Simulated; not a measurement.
# Ca_Cs (0) in a 60-atom cell of CsCaF3 (Pm-3m)

Aim: the structure, spin and electronic states of Ca_Cs in CsCaF3 (Pm-3m) with charge 0. The model is a cell of 60 host atoms with 1 Cs taken out and 1 Ca put in.

Calculated with an electronic-structure code; plane-wave PAW DFT, PBEsol; relaxation and single points of a defect supercell.

### 1. Starting point

The cell holds 60 atoms: 11 Cs, 13 Ca and 36 F. Its edges and angles: a = 10.048 Å, b = 12.710 Å, c = 8.987 Å, α = 90.0°, β = 90.0°, γ = 108.4°. It derives from CsCaF3 (space group Pm-3m). Nearest the centre at fractional (0.667, 0.667, 0.500): Ca48 at 0.00 Å, F42 at 3.18 Å, F57 at 3.18 Å, F58 at 3.18 Å, F39 at 3.18 Å, F54 at 3.18 Å, F30 at 3.18 Å, F38 at 3.18 Å.

Screening for the image-charge correction: ε∞ = 2.41, ε0 = 9.75, from a response run on this crystal (DFPT, PBEsol) at that run's own cell.

The cell's shortest repeat is 9.0 Å.

The run is spin-polarised, with the moment locked to 1 μB.

### 2. Geometry, PBEsol

Each atom starts 0.05 Å or so off its site in a random direction: a symmetric start keeps its symmetry, and would miss off-centre moves and Jahn–Teller distortions. Forces are taken at one point at (¼, ¼, ¼). The electron count is odd, so at least one spin is unpaired; this run locks the moment at 1 μB.

File q0_M1.relax/input.yaml:

```yaml
crystal:
  lattice:
    - [8.98746522, 4.49373261, 0.0]
    - [-8.98746522, 8.98746522, 0.0]
    - [0.0, 0.0, 8.98746522]
  atoms:
    - { symbol: Cs, position: [0.0, 0.0, 0.0] }
    - { symbol: Cs, position: [0.33333333, 0.33333333, 0.0] }
    - { symbol: Cs, position: [0.66666667, 0.16666667, 0.0] }
    - { symbol: Ca, position: [0.0, 0.25, 0.25] }
    - { symbol: Ca, position: [0.33333333, 0.08333333, 0.25] }
    - { symbol: Ca, position: [0.66666667, 0.41666667, 0.25] }
    - { symbol: F, position: [0.16666667, 0.16666667, 0.25] }
    - { symbol: F, position: [0.5, 0.0, 0.25] }
    - { symbol: F, position: [0.83333333, 0.33333333, 0.25] }
    - { symbol: F, position: [0.16666667, 0.41666667, 0.25] }
    - { symbol: F, position: [0.5, 0.25, 0.25] }
    - { symbol: F, position: [0.83333333, 0.08333333, 0.25] }
    - { symbol: F, position: [0.0, 0.25, 0.0] }
    - { symbol: F, position: [0.33333333, 0.08333333, 0.0] }
    - { symbol: F, position: [0.66666667, 0.41666667, 0.0] }
    - { symbol: Cs, position: [0.0, 0.0, 0.5] }
    - { symbol: Cs, position: [0.33333333, 0.33333333, 0.5] }
    - { symbol: Cs, position: [0.66666667, 0.16666667, 0.5] }
    - { symbol: Ca, position: [0.0, 0.25, 0.75] }
    - { symbol: Ca, position: [0.33333333, 0.08333333, 0.75] }
    - { symbol: Ca, position: [0.66666667, 0.41666667, 0.75] }
    - { symbol: F, position: [0.16666667, 0.16666667, 0.75] }
    - { symbol: F, position: [0.5, 0.0, 0.75] }
    - { symbol: F, position: [0.83333333, 0.33333333, 0.75] }
    - { symbol: F, position: [0.16666667, 0.41666667, 0.75] }
    - { symbol: F, position: [0.5, 0.25, 0.75] }
    - { symbol: F, position: [0.83333333, 0.08333333, 0.75] }
    - { symbol: F, position: [0.0, 0.25, 0.5] }
    - { symbol: F, position: [0.33333333, 0.08333333, 0.5] }
    - { symbol: F, position: [0.66666667, 0.41666667, 0.5] }
    - { symbol: Cs, position: [0.0, 0.5, 0.0] }
    - { symbol: Cs, position: [0.33333333, 0.83333333, 0.0] }
    - { symbol: Cs, position: [0.66666667, 0.66666667, 0.0] }
    - { symbol: Ca, position: [0.0, 0.75, 0.25] }
    - { symbol: Ca, position: [0.33333333, 0.58333333, 0.25] }
    - { symbol: Ca, position: [0.66666667, 0.91666667, 0.25] }
    - { symbol: F, position: [0.16666667, 0.66666667, 0.25] }
    - { symbol: F, position: [0.5, 0.5, 0.25] }
    - { symbol: F, position: [0.83333333, 0.83333333, 0.25] }
    - { symbol: F, position: [0.16666667, 0.91666667, 0.25] }
    - { symbol: F, position: [0.5, 0.75, 0.25] }
    - { symbol: F, position: [0.83333333, 0.58333333, 0.25] }
    - { symbol: F, position: [0.0, 0.75, 0.0] }
    - { symbol: F, position: [0.33333333, 0.58333333, 0.0] }
    - { symbol: F, position: [0.66666667, 0.91666667, 0.0] }
    - { symbol: Cs, position: [0.0, 0.5, 0.5] }
    - { symbol: Cs, position: [0.33333333, 0.83333333, 0.5] }
    - { symbol: Ca, position: [0.66666667, 0.66666667, 0.5] }
    - { symbol: Ca, position: [0.0, 0.75, 0.75] }
    - { symbol: Ca, position: [0.33333333, 0.58333333, 0.75] }
    - { symbol: Ca, position: [0.66666667, 0.91666667, 0.75] }
    - { symbol: F, position: [0.16666667, 0.66666667, 0.75] }
    - { symbol: F, position: [0.5, 0.5, 0.75] }
    - { symbol: F, position: [0.83333333, 0.83333333, 0.75] }
    - { symbol: F, position: [0.16666667, 0.91666667, 0.75] }
    - { symbol: F, position: [0.5, 0.75, 0.75] }
    - { symbol: F, position: [0.83333333, 0.58333333, 0.75] }
    - { symbol: F, position: [0.0, 0.75, 0.5] }
    - { symbol: F, position: [0.33333333, 0.58333333, 0.5] }
    - { symbol: F, position: [0.66666667, 0.91666667, 0.5] }
  host:
    repeats: [1, 2, 2]
    atoms:
      - { symbol: Cs, position: [0.0, 0.0, 0.0] }
      - { symbol: Cs, position: [0.33333333, 0.66666667, 0.0] }
      # ... 13 more atoms of the perfect host
basis:
  ecutwfc: 420
  xc_grid: 2
hamiltonian:
  xc: pbesol
kpoints:
  mp_grid: { grid: [1, 1, 1], shift: [0.25, 0.25, 0.25] }
magnetization:
  spin_polarized: true
  initial_magnetization: 1
  spin_locking: { lock_magnetization: hard }
scf:
  occupations: { method: fixed }
  max_iter: 100
output:
  forces: true
  charged_corrections:
    epsilon: 2.41
    static_epsilon: 9.75
    defect_position: [0.666667, 0.666667, 0.5]
relax:
  f_tol: 0.02
  max_steps: 80
  random_displacement: { amplitude: 0.05, seed: 3598 }
checkpoint:
  write: "../q0_M1.relax.run"
  compress: false
  write_wavefunctions: true
  write_every: 100000
```

Command:

```bash
> dft run input.yaml --threads 4 --pin off --max-ram 7536MiB --backend cpu --events-out ev --progress --plain --runs-dir out
```

Numbers of over 12 decimals in the logs are rounded to 6 here.

Log:

```text
[... repeated set-up lines and file paths are left out, and long positions are rounded to six places ...]
Engine: dft, aarch64-unknown-linux-gnu
Pseudopotentials: kind: paw
Pseudopotential: Cs, paw, valence charge 9, recommended cutoff 420 eV (normal), Cs.paw
Pseudopotential: Ca, paw, valence charge 10, recommended cutoff 420 eV (normal), Ca.paw
Pseudopotential: F, paw, valence charge 7, recommended cutoff 420 eV (normal), F.paw
Functional definition: PBEsol
  exchange = pbesol_x
  correlation = pbesol_c
Crystal: 60 atoms, lattice volume = 1088.937 Å³
Basis set: ecut = 420 eV, 21293 PW (Γ), exchange–correlation on 144×180×128 points (8 copies of the dense FFT grid, shifted against one another)
Bands: 301, of which v1, the nominal top of the filled ones, is band 241 counted from 1 (240 counted from 0)
Symmetry: 1 space group operations
k-points: 1
Non-local potential: Cs, projectors of the file, l = 0: 3, l = 1: 2, l = 2: 2, l = 3: 2
Non-local potential: Ca, projectors of the file, l = 0: 3, l = 1: 2, l = 2: 2
Non-local potential: F, projectors of the file, l = 0: 2, l = 1: 2, l = 2: 1
PAW form: soft (Blöchl's): semilocal exchange-correlation on the pseudo side does not see the compensation charge
PAW frozen core: Cs, regenerated for the run's functional, and the local potential with it (the file was generated under x = pbe(κ = 0.804, μ = 0.219515), c = pbe(β = 0.066725))
PAW frozen core: Ca, regenerated for the run's functional, and the local potential with it (the file was generated under x = pbe(κ = 0.804, μ = 0.219515), c = pbe(β = 0.066725))
PAW frozen core: F, regenerated for the run's functional, and the local potential with it (the file was generated under x = pbe(κ = 0.804, μ = 0.219515), c = pbe(β = 0.066725))
PAW one-centre angular grid: Cs, 194 points (default); XC on 64 Gauss nodes
PAW one-centre angular grid: Ca, 110 points (default); XC on 64 Gauss nodes
PAW one-centre angular grid: F, 110 points (default); XC on 64 Gauss nodes
Initial density: superposition of atomic densities (chi_scale 0.1, normalization cell, long waves kept (reshape's long-wave potential 0.07 eV rms))
Starting moments: Σ|m| = 1 μB on 60 of 60 sites
Initial wavefunctions: pseudopotential atomic-orbital guess
Functional: x = pbesol(κ = 0.804, μ = 0.123457), c = pbesol(β = 0.046)
SCF iter   1: F=—  HF=-113768.005360 eV  |F-HF|=—  |Δ(HF+E_count)|=         —  Δρ=9.70e-2 (↑9.70e-2 ↓9.43e-2)  dr2=3.63e2  dr2_m=4.23e-1  M=1.000 μB ∫|m|=1.097 μB  β_m=0.30  ethr=3.10e-3  ⟨swp⟩=8.0  Hψ=2024  notcnv=0  defer=112
preconditioner: auto → Resta (q_TF=auto, 2.381 Å⁻¹)  ε∞=5.8  [insulator: Δε(μ)=0.010 eV  Ē_g=8.667 eV  n_scr=252 (ndim 8)  ℏωp=18.9 eV  f_vac=0.000  ε∞_Penn≈5.8]
spin=Collinear: Resta preconditioning applied to the charge; magnetization (m = ρ↑ − ρ↓) channel mixes plain (no charge-response kernel on spin).
SCF iter   2: F=—  HF=-113692.928557 eV  |F-HF|=—  |Δ(HF+E_count)|=    7.51e1  Δρ=2.07e-2 (↑2.07e-2 ↓2.07e-2)  dr2=2.95e1  dr2_m=4.11e-2  M=1.000 μB ∫|m|=1.018 μB  β_m=0.34  ethr=3.10e-3  ⟨swp⟩=4.5  Hψ=1378  notcnv=0  defer=117
SCF iter   3: F=—  HF=-113686.533313 eV  |F-HF|=—  |Δ(HF+E_count)|=    6.40e0  Δρ=1.20e-2 (↑1.15e-2 ↓1.20e-2)  dr2=9.82e0  dr2_m=2.08e-2  M=1.000 μB ∫|m|=1.016 μB  β_m=0.66  ethr=3.10e-3  ⟨swp⟩=2.0  Hψ=873  notcnv=0  defer=111
SCF iter   4: F=—  HF=-113683.469438 eV  |F-HF|=—  |Δ(HF+E_count)|=    3.06e0  Δρ=4.94e-3 (↑4.87e-3 ↓4.94e-3)  dr2=7.07e-1  dr2_m=2.07e-3  M=1.000 μB ∫|m|=1.023 μB  β_m=0.66  ethr=2.04e-3  ⟨swp⟩=3.5  Hψ=1150  notcnv=0  defer=115
SCF iter   5: F=—  HF=-113683.414273 eV  |F-HF|=—  |Δ(HF+E_count)|=   5.52e-2  Δρ=2.14e-3 (↑2.14e-3 ↓2.07e-3)  dr2=1.49e-1  dr2_m=7.80e-4  M=1.000 μB ∫|m|=1.017 μB  β_m=0.68  ethr=1.47e-4  ⟨swp⟩=3.0  Hψ=1015  notcnv=0  defer=117
SCF iter   6: F=—  HF=-113683.425039 eV  |F-HF|=—  |Δ(HF+E_count)|=   1.08e-2  Δρ=5.73e-4 (↑5.73e-4 ↓5.18e-4)  dr2=1.52e-2  dr2_m=1.87e-4  M=1.000 μB ∫|m|=1.017 μB  β_m=0.80  ethr=3.09e-5  ⟨swp⟩=4.0  Hψ=976  notcnv=0  defer=117
SCF iter   7: F=—  HF=-113683.434676 eV  |F-HF|=—  |Δ(HF+E_count)|=   9.64e-3  Δρ=2.19e-4 (↑2.19e-4 ↓1.44e-4)  dr2=1.84e-3  dr2_m=7.42e-5  M=1.000 μB ∫|m|=1.017 μB  β_m=0.89  ethr=3.16e-6  ⟨swp⟩=4.0  Hψ=1018  notcnv=0  defer=117
SCF iter   8: F=—  HF=-113683.437772 eV  |F-HF|=—  |Δ(HF+E_count)|=   3.10e-3  Δρ=1.38e-4 (↑1.38e-4 ↓6.98e-5)  dr2=6.19e-4  dr2_m=2.67e-5  M=1.000 μB ∫|m|=1.017 μB  β_m=0.94  ethr=3.83e-7  ⟨swp⟩=3.0  Hψ=1036  notcnv=0  defer=117
SCF iter   9: F=—  HF=-113683.437957 eV  |F-HF|=—  |Δ(HF+E_count)|=   1.85e-4  Δρ=1.31e-4 (↑1.31e-4 ↓1.20e-4)  dr2=4.95e-4  dr2_m=5.00e-6  M=1.000 μB ∫|m|=1.016 μB  β_m=0.83  ethr=1.29e-7  ⟨swp⟩=2.5  Hψ=979  notcnv=0  defer=117
SCF iter  10: F=—  HF=-113683.437859 eV  |F-HF|=—  |Δ(HF+E_count)|=   9.84e-5  Δρ=3.32e-5 (↑3.32e-5 ↓3.06e-5)  dr2=5.54e-5  dr2_m=8.90e-7  M=1.000 μB ∫|m|=1.016 μB  β_m=0.91  ethr=1.03e-7  ⟨swp⟩=2.5  Hψ=979  notcnv=0  defer=117
SCF iter  11: F=—  HF=-113683.437871 eV  |F-HF|=—  |Δ(HF+E_count)|=   1.20e-5  Δρ=1.91e-5 (↑1.91e-5 ↓1.47e-5)  dr2=1.07e-5  dr2_m=3.85e-7  M=1.000 μB ∫|m|=1.016 μB  β_m=0.94  ethr=2.08e-9  ⟨swp⟩=4.0  Hψ=1575  notcnv=0
SCF iter  12: F=—  HF=-113683.437873 eV  |F-HF|=—  |Δ(HF+E_count)|=   2.15e-6  Δρ=1.32e-5 (↑1.32e-5 ↓1.20e-5)  dr2=4.91e-6  dr2_m=6.19e-8  M=1.000 μB ∫|m|=1.016 μB  β_m=0.90  ethr=2.08e-9  ⟨swp⟩=3.5  Hψ=1573  notcnv=0
SCF iter  13: F=-113683.437872 eV  HF=-113683.437873 eV  |F-HF|=2.55e-7  |Δ(HF+E_count)|=   3.93e-7  Δρ=3.87e-6 (↑3.87e-6 ↓3.67e-6)  dr2=5.43e-7  dr2_m=5.82e-9  M=1.000 μB ∫|m|=1.016 μB  ethr=1.02e-9  ⟨swp⟩=3.5  Hψ=1522  notcnv=0
SCF 1 converged in 13 iterations: F = -113683.437872 eV  dr2 = 5.43e-7
  greatest PAW one-centre occupation: 0.997 electrons in one spin orbital (limit 2), on the Ca atom at site 47 (counted from 0), in its partial waves of l = 0
relax step   1: F+E_penalty+E_count = -113683.43787226 eV  Δ(F+E_penalty+E_count) = +0.000e0 eV  max|allowed force component| = 7.122e-1 eV/Å  Δτ_max = 0.0000 Å  (13 SCF iters, dr2 threshold 1.00e-5 eV, accepted)
[... the SCF cycles and remarks between the steps are left out from here to the last step ...]
relax step   2: F+E_penalty+E_count = -113683.65600703 eV  Δ(F+E_penalty+E_count) = -2.181e-1 eV  max|allowed force component| = 3.031e-1 eV/Å  Δτ_max = 0.1887 Å  (8 SCF iters, dr2 threshold 3.17e-5 eV, accepted)
relax step   3: F+E_penalty+E_count = -113683.96650320 eV  Δ(F+E_penalty+E_count) = -3.105e-1 eV  max|allowed force component| = 3.188e-1 eV/Å  Δτ_max = 0.2000 Å  (10 SCF iters, dr2 threshold 5.74e-6 eV, accepted)
relax step   4: F+E_penalty+E_count = -113684.20760806 eV  Δ(F+E_penalty+E_count) = -2.411e-1 eV  max|allowed force component| = 3.776e-1 eV/Å  Δτ_max = 0.1985 Å  (9 SCF iters, dr2 threshold 1.84e-5 eV, accepted)
relax step   5: F+E_penalty+E_count = -113684.42486014 eV  Δ(F+E_penalty+E_count) = -2.173e-1 eV  max|allowed force component| = 3.068e-1 eV/Å  Δτ_max = 0.1956 Å  (7 SCF iters, dr2 threshold 1.00e-4 eV, accepted)
relax step   6: F+E_penalty+E_count = -113684.68440923 eV  Δ(F+E_penalty+E_count) = -2.595e-1 eV  max|allowed force component| = 4.521e-1 eV/Å  Δτ_max = 0.2000 Å  (7 SCF iters, dr2 threshold 6.22e-5 eV, accepted)
relax step   7: F+E_penalty+E_count = -113684.82313014 eV  Δ(F+E_penalty+E_count) = -1.387e-1 eV  max|allowed force component| = 5.564e-1 eV/Å  Δτ_max = 0.1927 Å  (6 SCF iters, dr2 threshold 1.00e-4 eV, accepted)
relax step   8: F+E_penalty+E_count = -113684.86668877 eV  Δ(F+E_penalty+E_count) = -4.356e-2 eV  max|allowed force component| = 2.683e-1 eV/Å  Δτ_max = 0.2000 Å  (6 SCF iters, dr2 threshold 1.00e-4 eV, accepted)
relax step   9: F+E_penalty+E_count = -113684.90910984 eV  Δ(F+E_penalty+E_count) = -4.242e-2 eV  max|allowed force component| = 4.064e-2 eV/Å  Δτ_max = 0.2000 Å  (7 SCF iters, dr2 threshold 1.67e-5 eV, accepted)
relax step  10: F+E_penalty+E_count = -113684.91670210 eV  Δ(F+E_penalty+E_count) = -7.592e-3 eV  max|allowed force component| = 1.908e-2 eV/Å  Δτ_max = 0.1054 Å  (9 SCF iters, accepted)
relax step  11: F+E_penalty+E_count = -113684.91666533 eV  Δ(F+E_penalty+E_count) = +3.676e-5 eV  max|allowed force component| = 3.254e-2 eV/Å  Δτ_max = 0.0515 Å  (8 SCF iters, rejected (line search))
SCF iter   1: F=—  HF=-113684.917930 eV  |F-HF|=—  |Δ(HF+E_count)|=         —  Δρ=4.91e-4 (↑4.91e-4 ↓4.73e-4)  dr2=6.81e-3  dr2_m=2.80e-5  M=1.000 μB ∫|m|=1.014 μB  β_m=0.30  ethr=1.24e-5  ⟨swp⟩=6.0  Hψ=1301  notcnv=0  defer=117
SCF iter   2: F=—  HF=-113684.916455 eV  |F-HF|=—  |Δ(HF+E_count)|=   1.48e-3  Δρ=3.26e-4 (↑3.26e-4 ↓3.11e-4)  dr2=3.03e-3  dr2_m=1.37e-5  M=1.000 μB ∫|m|=1.014 μB  β_m=0.58  ethr=1.42e-6  ⟨swp⟩=2.0  Hψ=1029  notcnv=0  defer=117
SCF iter   3: F=—  HF=-113684.915367 eV  |F-HF|=—  |Δ(HF+E_count)|=   1.09e-3  Δρ=4.31e-5 (↑4.30e-5 ↓4.31e-5)  dr2=5.65e-5  dr2_m=3.05e-7  M=1.000 μB ∫|m|=1.014 μB  β_m=0.67  ethr=6.30e-7  ⟨swp⟩=2.0  Hψ=964  notcnv=0  defer=117
SCF iter   4: F=—  HF=-113684.917410 eV  |F-HF|=—  |Δ(HF+E_count)|=   2.04e-3  Δρ=2.18e-5 (↑2.18e-5 ↓2.16e-5)  dr2=1.52e-5  dr2_m=4.02e-8  M=1.000 μB ∫|m|=1.014 μB  β_m=0.64  ethr=1.18e-8  ⟨swp⟩=2.0  Hψ=972  notcnv=0  defer=113
SCF iter   5: F=—  HF=-113684.917407 eV  |F-HF|=—  |Δ(HF+E_count)|=   3.35e-6  Δρ=5.23e-6 (↑4.93e-6 ↓5.23e-6)  dr2=1.91e-6  dr2_m=1.44e-8  M=1.000 μB ∫|m|=1.014 μB  β_m=0.81  ethr=3.16e-9  ⟨swp⟩=2.0  Hψ=946  notcnv=0  defer=114
SCF iter   6: F=—  HF=-113684.917407 eV  |F-HF|=—  |Δ(HF+E_count)|=   3.17e-7  Δρ=1.81e-6 (↑1.75e-6 ↓1.81e-6)  dr2=1.07e-7  dr2_m=2.50e-9  M=1.000 μB ∫|m|=1.014 μB  β_m=0.91  ethr=3.96e-10  ⟨swp⟩=2.5  Hψ=974  notcnv=0  defer=114
SCF iter   7: F=-113684.917407 eV  HF=-113684.917407 eV  |F-HF|=9.82e-9  |Δ(HF+E_count)|=   2.20e-8  Δρ=8.26e-7 (↑8.26e-7 ↓8.04e-7)  dr2=2.11e-8  dr2_m=2.92e-10  M=1.000 μB ∫|m|=1.014 μB  ethr=2.08e-11  ⟨swp⟩=3.5  Hψ=1573  notcnv=0
SCF 12 converged in 7 iterations: F = -113684.917407 eV  dr2 = 2.11e-8
relax step  12: F+E_penalty+E_count = -113684.91740682 eV  Δ(F+E_penalty+E_count) = -7.047e-4 eV  max|allowed force component| = 9.432e-3 eV/Å  Δτ_max = 0.0246 Å  (7 SCF iters, accepted)
NSCF: frozen V_eff on 1 k-points
the band table was solved once a step of the walk had ended and its energy, with any forces and stress, was formed, with the checks that follow a solve (2654 applications of the Hamiltonian). They found nothing against the state; [...]
SCF converged after 7 iterations
Stability checked in part: among states of this total moment the steps that led to this state did not find it unstable. No probe was made; neither looks for a lower state of another moment (fixed_total_moment; see scf.lower_state_search)
Magnetization: 1.0000 μB (241.0000 up, 240.0000 down)
Absolute magnetization: 1.0160 μB (∫|ρ↑−ρ↓|, with the PAW one-centre terms)
Spin contamination: 0.0007 ħ² per cell (⟨S²⟩ above its minimum at these occupations)
Per-site moments (μB) at R_I (Å): [(0.00064124, 1.265137), (0.000591949, 1.267875), (0.000123312, 1.258954), [... 57 left out ...]
Free energy (F): -113684.917407 eV
Harris-Foulkes:  -113684.917407 eV  (|F-HF|=9.82e-9)
Internal energy: -113684.917407 eV  (E = F + TS)
E sigma→0 (E₀):  -113684.917407 eV
Fermi energy:    8.727108 (↑ 8.727108, ↓ 2.729348) eV
--- Per-component energies (eV) ---
  E_band       = -3149.839754
  E_kinetic    = 12641.599501
  E_local      = -35271.004702  (includes V_loc(G=0)·N_el)
  E_nonlocal   = 3836.626028
  E_hartree    = 13195.445849
  E_xc         = -6531.810962
  E_vxc        = -7299.415688  (∫ρ·V_xc dr)
  E_paw        = -72666.709558  (= ΣΔE_a)
  E_vpaw       = -3448.607255  (= ΣTr[D̂ρ^β])
  E_aug_tail   = 0.073051  (compensation charges beyond the density's cutoff)
  E_ewald      = -28893.794635
  E_core_change = 4.658022  (= ΣΔE_core)
  E_smearing   = -0.000000  (= −TS)
  E_closure    = 0.000000  (closes the sum)
  Σ components = -113684.917407   (vs F -113684.917407, Δ=0.00e0)
--- Forces (eV/Å), atoms counted from 1 ---
  atom   1  Cs     0.00058304    -0.00094768    -0.00040038
  atom   2  Cs    -0.00042528     0.00279584     0.00026514
  [... 27 atoms left out ...]
  atom  30  F     -0.00110753    -0.00719881    -0.00229729
  [... 7 atoms left out ...]
  atom  38  F      0.00014505    -0.00116935    -0.00029955
  atom  39  F      0.00136822     0.00026469    -0.00036043
  [... 2 atoms left out ...]
  atom  42  F     -0.00222308     0.00191971    -0.00194888
  [... 5 atoms left out ...]
  atom  48  Ca     0.00943206    -0.00110033     0.00543353
  [... 4 atoms left out ...]
  atom  53  F      0.00020341     0.00022435    -0.00040322
  atom  54  F     -0.00035897     0.00110450     0.00194075
  [... 2 atoms left out ...]
  atom  57  F     -0.00123039     0.00250151     0.00240882
  atom  58  F     -0.00174260     0.00097319    -0.00108515
  [... 1 atom left out ...]
  atom  60  F      0.00038177     0.00191593     0.00124587
  max |Σ_I F_I| component: 6.11e-5 eV/Å
--- Band table (eV) ---
  k-point 0 ↑: bands = ["-33.8404", "-33.0502", "-33.0468", "-33.0202", [... 293 left out ...] "12.3407", "12.3659", "12.4109", "12.4479"]
  k-point 0 ↓: bands = ["-33.7631", "-33.0497", "-33.0463", "-33.0196", [... 293 left out ...] "12.3606", "12.3904", "12.4340", "12.4687"]
--- Relaxed structure (12 steps of the walk, 11 accepted, 0 SCFs on fresh bases) ---
  F+E_penalty+E_count = -113684.91740682 eV   max|allowed force component| = 9.432e-3 eV/Å
  atoms:
    - { symbol: Cs, position: [-0.003155, 0.002252, 4.568180277962416e-5] }
    - { symbol: Cs, position: [0.328782, 0.333252, -4.044266262764162e-6] }
    [... 27 atoms left out ...]
    - { symbol: F, position: [0.667065, 0.442946, 0.499988] }
    [... 7 atoms left out ...]
    - { symbol: F, position: [0.496822, 0.493518, 0.240137] }
    - { symbol: F, position: [0.841737, 0.837915, 0.240729] }
    [... 2 atoms left out ...]
    - { symbol: F, position: [0.816764, 0.591053, 0.279002] }
    [... 5 atoms left out ...]
    - { symbol: Ca, position: [0.734500, 0.632363, 0.499767] }
    [... 4 atoms left out ...]
    - { symbol: F, position: [0.496440, 0.493154, 0.760219] }
    - { symbol: F, position: [0.841933, 0.838070, 0.759257] }
    [... 2 atoms left out ...]
    - { symbol: F, position: [0.816617, 0.591138, 0.720711] }
    - { symbol: F, position: [-0.035820, 0.739211, 0.499990] }
    [... 1 atom left out ...]
    - { symbol: F, position: [0.669693, 0.940837, 0.499957] }
```

It took 5.8 min on 4 threads of Arm Neoverse V2, shared host; peak memory 3.5 GiB; 23 min of CPU time.

Step by step:

```tsv
step	energy less that of the first step (eV)	largest force component (eV/Å)
1	0.0000	0.7122
2	-0.2181	0.3031
3	-0.5286	0.3187
4	-0.7697	0.3776
5	-0.9870	0.3068
6	-1.2465	0.4521
7	-1.3853	0.5564
8	-1.4288	0.2683
9	-1.4712	0.0406
10	-1.4788	0.0191
11	-1.4788	0.0325
12	-1.4795	0.0094
```

Relaxation step 11 was tried and not accepted.

The atoms that moved most (Å, from the sites as typed, ahead of the random displacement, the mean shift of all atoms taken out):

```tsv
atom	dx	dy	dz	length
Ca48	0.919	-0.002	-0.002	0.919
F57	-0.219	-0.003	-0.263	0.343
F58	-0.224	-0.256	0.000	0.340
F42	-0.217	-0.003	0.261	0.340
F30	-0.232	0.240	0.000	0.333
F56	-0.210	-0.002	0.224	0.307
F41	-0.209	-0.002	-0.224	0.306
F60	-0.189	0.233	0.000	0.300
```

The largest force component ends at 0.0094 eV/Å, within the tolerance of 0.02 eV/Å. The energy fell by 1.48 eV, counted from the randomly displaced start.

Neighbours of Ca48 at the end:

```tsv
atom	distance (Å)
F42	2.274
F57	2.274
F58	2.278
F30	2.286
F38	3.405
F39	3.410
F54	3.414
F53	3.414
```

(Continued in part 2 of 3.)

[Logs are printed without paths, hosts, clocks, repeated set-up lines and the standing remarks that a program may print on its own settings, such as how far it seeks lower states.]

[Hosts, paths, dates, database ids (printed as entryN), source tags and the programs' standing remarks are cut or masked in the printed files.]

[A defect's name tells the site on which it was built; relaxed atoms can leave that site.]

[For some hosts the program warned that the k-mesh of the response run may be too coarse for force constants and the static dielectric constant; such warnings are not shown here.]
